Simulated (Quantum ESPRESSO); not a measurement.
Records of electronic-structure calculations.

```json
{"subject": "SiC (Moissanite): zone-centre phonons", "lattice_ang": [[3.0528, 0.0, 0.0], [-1.5264, 2.6438, 0.0], [0.0, 0.0, 5.0101]], "atoms": [["Si", 0.3333, 0.6667, 0.0046], ["Si", 0.6667, 0.3333, 0.5046], ["C", 0.3333, 0.6667, 0.3804], ["C", 0.6667, 0.3333, 0.8804]], "method": "DFT LDA, scalar-relativistic, plane waves, PseudoDojo norm-conserving pseudopotentials", "program": "Quantum ESPRESSO 7.5", "settings_of_one_run": "cutoff 74 Ry, 9×9×6 k-mesh, fixed occupations, response threshold 1.00e-18, field response on, q point (0, 0, 0)", "notes": "Left out of this account: PBE with PseudoDojo NC, since it is gradient-corrected and no frozen-mode check or second program bears its response out. What is said of the levels holds for those shown. These are harmonic frequencies at zero temperature: anharmonic shifts and linewidths and thermal expansion are left out. The relaxation ran at 74 Ry, under the 82 Ry recommended for these files; the stress of so short a basis can leave the cell about one per cent too small.", "results": {"space_group_after_relaxation": "P6_3mc", "volume_per_atom": "10.1 Å³", "gap_on_the_k_mesh": "2.14 eV", "highest_optical_zone_centre_mode_no_lo_to_term": "844.1 cm⁻¹", "lowest_optical_zone_centre_mode": "258.9 cm⁻¹", "highest_mode_moved_by_the_lo_to_term": "973.6 cm⁻¹", "mean_high_frequency_dielectric_constant": "6.99", "largest_born_charge_in_size_third_of_the_trace": "2.76 e", "mean_static_dielectric_constant": "10.5", "imaginary_optical_modes_at_the_zone_centre_no_q_mesh_in_this_session": "none"}}
```

Wall times in the study that this comes from, which may hold more runs than are used here (LDA, SiC, 4 atoms, cutoff 74 Ry), on shared hosts:

| program | run | k-mesh | hardware | runs | wall time |
| --- | --- | --- | --- | --- | --- |
| Quantum ESPRESSO's pw.x | SCF | 6×6×4 | 4 MPI ranks of Arm Neoverse V1 | 1 | 4.3 s |
| Quantum ESPRESSO's pw.x | cell relaxation | 9×9×6 | 4 MPI ranks of Arm Neoverse V1 | 1 | 39 s |
| Quantum ESPRESSO's pw.x | SCF | 9×9×6 | 4 MPI ranks of Arm Neoverse V1 | 1 | 10 s |
| Quantum ESPRESSO's ph.x | phonons by linear response | 9×9×6 | 4 MPI ranks of Arm Neoverse V1 | 1 | 3.1 min |
| Quantum ESPRESSO's dynmat.x | zone-centre modes, IR and Raman | 9×9×6 | 1 thread of Arm Neoverse V1 | 4 | 0.48 to 0.58 s each |

Each time is that of one step. Some steps read the files of earlier runs, which need not all be listed here.

[Host names and launcher messages were left out of these logs when they were recorded.]

[Logs are printed without paths, hosts, clocks, repeated set-up lines and the standing remarks that a program may print on its own settings, such as how far it seeks lower states.]

[Hosts, paths, dates, database ids (printed as entryN), source tags and the programs' standing remarks are cut or masked in the printed files.]
